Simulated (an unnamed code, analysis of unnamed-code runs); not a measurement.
## The complex Ca_Al-Bi_N in AlN (P6_3mc) at charge −1

One charge state (−1) of a complex in AlN (P6_3mc), run in a cell of 72 host atoms with 1 Ca put on a site of the host and 1 Bi put on a site of the host.

Main program and level: unnamed code; plane-wave PAW DFT, PBE; relaxation and single points of a defect supercell at fixed charge in a uniform background.

### Step 1. Starting point

The cell holds 72 atoms: 35 Al, 35 N, 1 Bi and 1 Ca. Its edges and angles: a = 9.389 Å, b = 9.389 Å, c = 10.035 Å, α = 90.0°, β = 90.0°, γ = 120.0°. It derives from AlN (space group P6_3mc). Nearest the centre at fractional (0.333, 0.500, 0.470): Bi11 at 0.95 Å, Ca34 at 0.95 Å, Al9 at 2.39 Å, N40 at 2.39 Å, Al2 at 2.41 Å, N43 at 2.41 Å, N35 at 2.41 Å, Al10 at 2.41 Å. The cell carries charge −1.

Coordinates:

```xyz
72
Lattice="9.3893 0.0000 0.0000 -4.6946 8.1313 0.0000 0.0000 0.0000 10.0348" Properties=species:S:1:pos:R:3 pbc="T T T"
Al    1.5649    0.9035    2.5049
Al    0.0000    1.8070    5.0136
N     1.5649    0.9035    4.4192
N     0.0000    1.8070    1.9104
Al    1.5649    0.9035    7.5223
Al    0.0000    1.8070   10.0310
N     1.5649    0.9035    9.4366
N     0.0000    1.8070    6.9279
Al    0.0000    3.6139    2.5049
Al   -1.5649    4.5174    5.0136
Bi    0.0000    3.6139    4.4192
N    -1.5649    4.5174    1.9104
Al    0.0000    3.6139    7.5223
Al   -1.5649    4.5174   10.0310
N     0.0000    3.6139    9.4366
N    -1.5649    4.5174    6.9279
Al   -1.5649    6.3244    2.5049
Al   -3.1298    7.2279    5.0136
N    -1.5649    6.3244    4.4192
N    -3.1298    7.2279    1.9104
Al   -1.5649    6.3244    7.5223
Al   -3.1298    7.2279   10.0310
N    -1.5649    6.3244    9.4366
N    -3.1298    7.2279    6.9279
Al    4.6946    0.9035    2.5049
Al    3.1298    1.8070    5.0136
N     4.6946    0.9035    4.4192
N     3.1298    1.8070    1.9104
Al    4.6946    0.9035    7.5223
Al    3.1298    1.8070   10.0310
N     4.6946    0.9035    9.4366
N     3.1298    1.8070    6.9279
Al    3.1298    3.6139    2.5049
Ca    1.5649    4.5174    5.0136
N     3.1298    3.6139    4.4192
N     1.5649    4.5174    1.9104
Al    3.1298    3.6139    7.5223
Al    1.5649    4.5174   10.0310
N     3.1298    3.6139    9.4366
N     1.5649    4.5174    6.9279
Al    1.5649    6.3244    2.5049
Al    0.0000    7.2279    5.0136
N     1.5649    6.3244    4.4192
N     0.0000    7.2279    1.9104
Al    1.5649    6.3244    7.5223
Al    0.0000    7.2279   10.0310
N     1.5649    6.3244    9.4366
N     0.0000    7.2279    6.9279
Al    7.8244    0.9035    2.5049
Al    6.2595    1.8070    5.0136
N     7.8244    0.9035    4.4192
N     6.2595    1.8070    1.9104
Al    7.8244    0.9035    7.5223
Al    6.2595    1.8070   10.0310
N     7.8244    0.9035    9.4366
N     6.2595    1.8070    6.9279
Al    6.2595    3.6139    2.5049
Al    4.6946    4.5174    5.0136
N     6.2595    3.6139    4.4192
N     4.6946    4.5174    1.9104
Al    6.2595    3.6139    7.5223
Al    4.6946    4.5174   10.0310
N     6.2595    3.6139    9.4366
N     4.6946    4.5174    6.9279
Al    4.6946    6.3244    2.5049
Al    3.1298    7.2279    5.0136
N     4.6946    6.3244    4.4192
N     3.1298    7.2279    1.9104
Al    4.6946    6.3244    7.5223
Al    3.1298    7.2279   10.0310
N     4.6946    6.3244    9.4366
N     3.1298    7.2279    6.9279
```

Screening for the image-charge correction: ε∞ = (4.49, 4.49, 4.72), ε0 = (8.15, 8.15, 9.65), computed on the host (DFPT, PBEsol, on the r2SCAN cell), and a cell off the functional's own equilibrium shifts the ionic part.

The cell's shortest repeat is 9.4 Å.

### Step 2. Relaxation, PBE

Each atom starts 0.05 Å or so off its site in a random direction: a symmetric start keeps its symmetry, and would miss off-centre moves and Jahn–Teller distortions. Forces are taken at the zone centre alone. The cell holds 1 electron more than the neutral one, with a uniform background that keeps it neutral on the whole.

Contents of qm1.relax_smeared/input.yaml:

```yaml
crystal:
  lattice:
    - [3.12975696, 3.0e-08, 0.0]
    - [-1.5648785, 2.71044902, 0.0]
    - [0.0, 0.0, 5.0174033]
  atoms:
    - { symbol: Al, position: [0.66666667, 0.33333333, 0.49923537] }
    - { symbol: Al, position: [0.33333333, 0.66666667, 0.99923537] }
    - { symbol: "N", position: [0.66666667, 0.33333333, 0.88076463] }
    - { symbol: "N", position: [0.33333333, 0.66666667, 0.38076463] }
  supercell: [3, 3, 2]
  defects:
    - { substitution: { at: 33, symbol: Ca } }
    - { substitution: { at: 10, symbol: Bi } }
total_charge: -1
basis:
  ecutwfc: 420
  xc_grid: 2
hamiltonian:
  xc: pbe
  pseudopotentials: { kind: paw, paw: { folder: soft_1 } }
kpoints:
  mp_grid: { grid: [1, 1, 1] }
scf:
  occupations: { method: fermi_dirac, width: 0.01 }
  max_iter: 80
output:
  forces: true
  charged_corrections:
    epsilon: [4.49, 4.49, 4.72]
    static_epsilon: [8.15, 8.15, 9.65]
    defect_position: [0.333333, 0.5, 0.47]
relax:
  f_tol: 0.01
  max_steps: 80
  random_displacement: { amplitude: 0.05, seed: 9303 }
checkpoint:
  write: "../qm1.relax_smeared.run"
  compress: false
  write_wavefunctions: true
  write_every: 100000
```

The run is started by

```console
dft run input.yaml --threads 4 --pin off --max-ram 7536MiB --backend cpu --events-out ev --progress --plain --runs-dir out
```

Numbers of over 12 decimals in the logs are rounded to 6 here.

Output:

```text
[... repeated set-up lines and file paths are left out, and long positions are rounded to six places ...]
Engine: dft, aarch64-unknown-linux-gnu
Pseudopotentials: kind: paw
Pseudopotential: Al, paw, valence charge 3, recommended cutoff 420 eV (normal), soft_1/Al.paw
Pseudopotential: N, paw, valence charge 5, recommended cutoff 420 eV (normal), soft_1/N.paw
Pseudopotential: Bi, paw, valence charge 15, recommended cutoff 420 eV (normal), soft_1/Bi.paw
Pseudopotential: Ca, paw, valence charge 10, recommended cutoff 420 eV (normal), soft_1/Ca.paw
Functional definition: PBE
  parameter kappa = 0.804
  parameter beta = 0.066725
  exchange = pbe_x(kappa = kappa, mu = beta*pi^2/3)
  correlation = pbe_c(beta = beta)
Crystal: 72 atoms, lattice volume = 766.132 Å³
Basis set: ecut = 420 eV, 14913 PW (Γ), exchange–correlation on 128×128×144 points (8 copies of the dense FFT grid, shifted against one another)
Bands: 225, of which v1, the nominal top of the filled ones, is band 153 counted from 1 (152 counted from 0)
Symmetry: 1 space group operations
k-points: 1
Non-local potential: Al, projectors of the file, l = 0: 2, l = 1: 2, l = 2: 1
Non-local potential: N, projectors of the file, l = 0: 2, l = 1: 2, l = 2: 1
Non-local potential: Bi, projectors of the file, l = 0: 2, l = 1: 2, l = 2: 2, l = 3: 1
Non-local potential: Ca, projectors of the file, l = 0: 3, l = 1: 2, l = 2: 2
PAW form: soft (Blöchl's): semilocal exchange-correlation on the pseudo side does not see the compensation charge
PAW one-centre angular grid: Al, 110 points (default); XC on 64 Gauss nodes
PAW one-centre angular grid: N, 110 points (default); XC on 64 Gauss nodes
PAW one-centre angular grid: Bi, 590 points (default); XC on 64 Gauss nodes
PAW one-centre angular grid: Ca, 110 points (default); XC on 64 Gauss nodes
Initial density: superposition of atomic densities (chi_scale 0.1, normalization cell, long waves kept (reshape's long-wave potential 0.61 eV rms))
Initial wavefunctions: pseudopotential atomic-orbital guess
Functional: x = pbe(κ = 0.804, μ = 0.219515), c = pbe(β = 0.066725)
SCF iter   1: F=—  HF=-46580.389310 eV  |F-HF|=—  |Δ(HF+E_count)|=         —  Δρ=1.31e-1  dr2=2.13e2  ethr=3.10e-3  ⟨swp⟩=9.0  Hψ=1359  notcnv=0  defer=39
preconditioner: auto → Resta (q_TF=auto, 2.341 Å⁻¹)  ε∞=3.9  [insulator: Δε(μ)=1.556 eV  Ē_g=13.356 eV  σ=0.010 eV  W_gap=1.00  n_scr=162 (ndim 8)  ℏωp=22.8 eV  f_vac=0.000  D(μ)=0.00/eV (n_scr^D=0)  ε∞_Penn≈3.9]
SCF iter   2: F=—  HF=-46528.389717 eV  |F-HF|=—  |Δ(HF+E_count)|=    5.20e1  Δρ=5.64e-2  dr2=4.04e1  ethr=3.10e-3  ⟨swp⟩=4.0  Hψ=424  notcnv=0  defer=67
SCF iter   3: F=—  HF=-46518.273508 eV  |F-HF|=—  |Δ(HF+E_count)|=    1.01e1  Δρ=1.93e-2  dr2=4.78e0  ethr=3.10e-3  ⟨swp⟩=3.0  Hψ=412  notcnv=0  defer=68
SCF iter   4: F=—  HF=-46517.311855 eV  |F-HF|=—  |Δ(HF+E_count)|=   9.62e-1  Δρ=5.53e-3  dr2=4.46e-1  ethr=1.56e-3  ⟨swp⟩=5.0  Hψ=272  notcnv=0  defer=68
SCF iter   5: F=—  HF=-46517.238756 eV  |F-HF|=—  |Δ(HF+E_count)|=   7.31e-2  Δρ=1.70e-3  dr2=3.28e-2  ethr=1.46e-4  ⟨swp⟩=5.0  Hψ=413  notcnv=0  defer=68
SCF iter   6: F=—  HF=-46517.235796 eV  |F-HF|=—  |Δ(HF+E_count)|=   2.96e-3  Δρ=3.49e-4  dr2=1.33e-3  ethr=1.07e-5  ⟨swp⟩=6.0  Hψ=280  notcnv=0  defer=68
SCF iter   7: F=—  HF=-46517.236224 eV  |F-HF|=—  |Δ(HF+E_count)|=   4.28e-4  Δρ=8.82e-5  dr2=7.73e-5  ethr=4.35e-7  ⟨swp⟩=2.0  Hψ=381  notcnv=0  defer=68
SCF iter   8: F=—  HF=-46517.236228 eV  |F-HF|=—  |Δ(HF+E_count)|=   3.88e-6  Δρ=2.06e-5  dr2=3.51e-6  ethr=2.53e-8  ⟨swp⟩=2.0  Hψ=310  notcnv=0  defer=68
SCF iter   9: F=-46517.236228 eV  HF=-46517.236228 eV  |F-HF|=9.92e-8  |Δ(HF+E_count)|=   2.89e-7  Δρ=5.88e-6  dr2=2.83e-7  ethr=8.17e-10  ⟨swp⟩=4.0  Hψ=682  notcnv=0
SCF 1 converged in 9 iterations: F = -46517.236228 eV  dr2 = 2.83e-7
  greatest PAW one-centre occupation: 0.996 electrons in one spin orbital (limit 2), on the Ca atom at site 33 (counted from 0), in its partial waves of l = 0
relax step   1: F+E_penalty+E_count = -46517.23622802 eV  Δ(F+E_penalty+E_count) = +0.000e0 eV  max|allowed force component| = 2.228e1 eV/Å  Δτ_max = 0.0000 Å  (9 SCF iters, dr2 threshold 2.50e-6 eV, accepted)
[... the SCF cycles and remarks between the steps are left out from here to the last step ...]
relax step   2: F+E_penalty+E_count = -46530.28476423 eV  Δ(F+E_penalty+E_count) = -1.305e1 eV  max|allowed force component| = 9.739e0 eV/Å  Δτ_max = 0.1950 Å  (6 SCF iters, dr2 threshold 1.00e-4 eV, accepted)
relax step   3: F+E_penalty+E_count = -46538.51040853 eV  Δ(F+E_penalty+E_count) = -8.226e0 eV  max|allowed force component| = 3.716e0 eV/Å  Δτ_max = 0.1948 Å  (6 SCF iters, dr2 threshold 1.00e-4 eV, accepted)
relax step   4: F+E_penalty+E_count = -46540.95893564 eV  Δ(F+E_penalty+E_count) = -2.449e0 eV  max|allowed force component| = 1.570e0 eV/Å  Δτ_max = 0.2000 Å  (6 SCF iters, dr2 threshold 1.00e-4 eV, accepted)
relax step   5: F+E_penalty+E_count = -46541.70079230 eV  Δ(F+E_penalty+E_count) = -7.419e-1 eV  max|allowed force component| = 6.259e-1 eV/Å  Δτ_max = 0.1977 Å  (6 SCF iters, dr2 threshold 1.00e-4 eV, accepted)
relax step   6: F+E_penalty+E_count = -46542.00208543 eV  Δ(F+E_penalty+E_count) = -3.013e-1 eV  max|allowed force component| = 8.654e-1 eV/Å  Δτ_max = 0.2000 Å  (6 SCF iters, dr2 threshold 6.23e-5 eV, accepted)
relax step   7: F+E_penalty+E_count = -46542.11074826 eV  Δ(F+E_penalty+E_count) = -1.087e-1 eV  max|allowed force component| = 4.228e-1 eV/Å  Δτ_max = 0.1847 Å  (6 SCF iters, dr2 threshold 1.00e-4 eV, accepted)
relax step   8: F+E_penalty+E_count = -46542.12707802 eV  Δ(F+E_penalty+E_count) = -1.633e-2 eV  max|allowed force component| = 1.327e-1 eV/Å  Δτ_max = 0.0345 Å  (5 SCF iters, dr2 threshold 4.27e-5 eV, accepted)
relax step   9: F+E_penalty+E_count = -46542.13346602 eV  Δ(F+E_penalty+E_count) = -6.388e-3 eV  max|allowed force component| = 5.491e-2 eV/Å  Δτ_max = 0.0203 Å  (5 SCF iters, dr2 threshold 1.74e-6 eV, accepted)
relax step  10: F+E_penalty+E_count = -46542.13380785 eV  Δ(F+E_penalty+E_count) = -3.418e-4 eV  max|allowed force component| = 9.418e-3 eV/Å  Δτ_max = 0.0056 Å  (5 SCF iters, dr2 threshold 2.97e-7 eV, accepted)
iter 1 solved again at ethr=5.35e-11 eV; its pass at ethr=3.10e-3 eV (dr2=1.64e-7 eV) is discarded
SCF iter   1: F=—  HF=-46542.133668 eV  |F-HF|=—  |Δ(HF+E_count)|=         —  Δρ=6.45e-6  dr2=1.98e-7  ethr=5.35e-11  ⟨swp⟩=3.0  Hψ=740  notcnv=0  defer=58
SCF iter   2: F=—  HF=-46542.133808 eV  |F-HF|=—  |Δ(HF+E_count)|=   1.40e-4  Δρ=3.74e-6  dr2=7.56e-8  ethr=3.27e-11  ⟨swp⟩=2.0  Hψ=796  notcnv=0
SCF iter   3: F=-46542.133808 eV  HF=-46542.133808 eV  |F-HF|=1.23e-9  |Δ(HF+E_count)|=  7.49e-10  Δρ=2.47e-6  dr2=2.96e-8  ethr=2.47e-11  ⟨swp⟩=2.0  Hψ=495  notcnv=0
SCF 11 converged in 3 iterations: F = -46542.133808 eV  dr2 = 2.96e-8
relax step  11: F+E_penalty+E_count = -46542.13380785 eV  Δ(F+E_penalty+E_count) = -5.224e-9 eV  max|allowed force component| = 9.382e-3 eV/Å  Δτ_max = 0.0000 Å  (3 SCF iters, accepted)
NSCF: frozen V_eff on 1 k-points
the band table was solved once a step of the walk had ended and its energy, with any forces and stress, was formed, with the checks that follow a solve (1055 applications of the Hamiltonian). They found nothing against the state; [...]
SCF converged after 3 iterations
Free energy (F): -46542.133808 eV
Harris-Foulkes:  -46542.133808 eV  (|F-HF|=1.23e-9)
Internal energy: -46542.133808 eV  (E = F + TS)
E sigma→0 (E₀):  -46542.133808 eV
Fermi energy:    10.752988 eV
--- Per-component energies (eV) ---
  E_band       = 461.972398
  E_kinetic    = 6056.225707
  E_local      = -9607.398744  (includes V_loc(G=0)·N_el)
  E_nonlocal   = 2059.494972
  E_hartree    = 3617.897662
  E_xc         = -3766.854475
  E_vxc        = -4062.188876  (∫ρ·V_xc dr)
  E_paw        = -32461.434771  (= ΣΔE_a)
  E_vpaw       = -1219.985266  (= ΣTr[D̂ρ^β])
  E_aug_tail   = 0.031283  (compensation charges beyond the density's cutoff)
  E_ewald      = -12440.095441
  E_smearing   = -0.000000  (= −TS)
  E_closure    = -0.000000  (closes the sum)
  E_deformation_potential = -17.623630  (in the stress; not in F)
  Σ components = -46542.133808   (vs F -46542.133808, Δ=0.00e0)
--- Forces (eV/Å), atoms counted from 1 ---
  atom   1  Al     0.00010181     0.00030741    -0.00061749
  atom   2  Al     0.00021187    -0.00484702     0.00255391
  [... 6 atoms left out ...]
  atom   9  Al    -0.00005908    -0.00002087    -0.00093313
  atom  10  Al    -0.00414283     0.00254562     0.00245423
  atom  11  Bi    -0.00046809    -0.00015566    -0.00569264
  [... 1 atom left out ...]
  atom  13  Al     0.00102540     0.00045977     0.00387248
  [... 20 atoms left out ...]
  atom  34  Ca     0.00323008     0.00177674     0.00938506
  atom  35  N      0.00181314    -0.00147284    -0.00402597
  atom  36  N     -0.00024299    -0.00021978     0.00354770
  [... 3 atoms left out ...]
  atom  40  N      0.00146265     0.00125158     0.00176046
  [... 2 atoms left out ...]
  atom  43  N     -0.00035782     0.00221494    -0.00405084
  [... 29 atoms left out ...]
  max |Σ_I F_I| component: 1.99e-4 eV/Å
--- Charged-cell corrections in eV (Makov–Payne, q = -1.000 e, ε = [8.150, 8.150, 9.650]) ---
  F (periodic)     = -46542.133808  (uncorrected; the corrections below are reported, never added to it)
  E_corr1          = +0.260789  (monopole, q²α_M/2ε̄L, of the cell on which ε is isotropic)
  F Makov-Payne    = -46541.873018  (F + E_corr1; no measured alignment; for a localised charge, not one spread in a band: unchecked)
  no potential alignment in this run, which stands beside a crystal: run the host's input off dft write-host-input, and read the two finished runs by dft place-levels (neither reads a slab, a wire or a sheet, whose cell leaves a vacuum)
--- Band table (eV) ---
  k-point 0: bands = ["-29.5754", "-11.7116", "-11.5093", "-11.4943", [... 217 left out ...] "17.7321", "17.7666", "17.9076", "17.9714"]
--- Relaxed structure (11 steps of the walk, 11 accepted, 0 SCFs on fresh bases) ---
  F+E_penalty+E_count = -46542.13380785 eV   max|allowed force component| = 9.382e-3 eV/Å
  atoms:
    - { symbol: Al, position: [0.216869, 0.108979, 0.249983] }
    - { symbol: Al, position: [0.101236, 0.196402, 0.515274] }
    [... 6 atoms left out ...]
    - { symbol: Al, position: [0.227263, 0.446123, 0.182706] }
    - { symbol: Al, position: [0.101238, 0.569820, 0.515274] }
    - { symbol: Bi, position: [0.276543, 0.470762, 0.431959] }
    [... 1 atom left out ...]
    - { symbol: Al, position: [0.217180, 0.441083, 0.749226] }
    [... 20 atoms left out ...]
    - { symbol: Ca, position: [0.562767, 0.613875, 0.549734] }
    - { symbol: N, position: [0.580481, 0.426315, 0.425707] }
    - { symbol: N, position: [0.459818, 0.562400, 0.163248] }
    [... 3 atoms left out ...]
    - { symbol: N, position: [0.446837, 0.555909, 0.758121] }
    [... 2 atoms left out ...]
    - { symbol: N, position: [0.580479, 0.819147, 0.425707] }
    [... 29 atoms left out ...]
```

Elapsed: 37 s, on 4 threads of Arm Neoverse V2, shared host; peak memory 0.92 GiB.

Relaxation path:

| step | energy less that of the first step (eV) | largest force component (eV/Å) |
| --- | --- | --- |
| 1 | 0.0000 | 22.2799 |
| 2 | -13.0485 | 9.7390 |
| 3 | -21.2742 | 3.7161 |
| 4 | -23.7227 | 1.5698 |
| 5 | -24.4646 | 0.6259 |
| 6 | -24.7659 | 0.8654 |
| 7 | -24.8745 | 0.4228 |
| 8 | -24.8908 | 0.1327 |
| 9 | -24.8972 | 0.0549 |
| 10 | -24.8976 | 0.0094 |
| 11 | -24.8976 | 0.0094 |

The atoms that moved most (Å, from the sites as typed, ahead of the random displacement, the mean shift of all atoms taken out):

| atom | dx | dy | dz | length |
| --- | --- | --- | --- | --- |
| Ca34 | 0.835 | 0.482 | 0.501 | 1.087 |
| N40 | 0.019 | 0.011 | 0.678 | 0.678 |
| Al9 | 0.037 | 0.022 | -0.673 | 0.675 |
| Bi11 | 0.384 | 0.222 | -0.086 | 0.452 |
| N35 | 0.317 | -0.139 | -0.149 | 0.377 |
| N43 | 0.038 | 0.344 | -0.149 | 0.377 |
| N36 | 0.110 | 0.064 | -0.274 | 0.302 |
| Al38 | 0.046 | 0.027 | -0.297 | 0.302 |

The largest force component ends at 0.0094 eV/Å, within the tolerance of 0.01 eV/Å. The energy fell by 24.90 eV, counted from the randomly displaced start.

Neighbours of the ideal centre at the end:

| atom | distance (Å) |
| --- | --- |
| Bi11 | 0.599 |
| Ca34 | 2.030 |
| Al10 | 2.610 |
| Al2 | 2.621 |
| N43 | 2.758 |
| N35 | 2.769 |
| Al13 | 2.957 |
| Al9 | 3.009 |
| N40 | 3.035 |

(Continued in part 2 of 2.)

[Logs are printed without paths, hosts, clocks, repeated set-up lines and the standing remarks that a program may print on its own settings, such as how far it seeks lower states.]

[Hosts, paths, dates, database ids (printed as entryN), source tags and the programs' standing remarks are cut or masked in the printed files.]

[A defect's name tells the site on which it was built; relaxed atoms can leave that site.]

[For some hosts the program warned that the k-mesh of the response run may be too coarse for force constants and the static dielectric constant; such warnings are not shown here.]
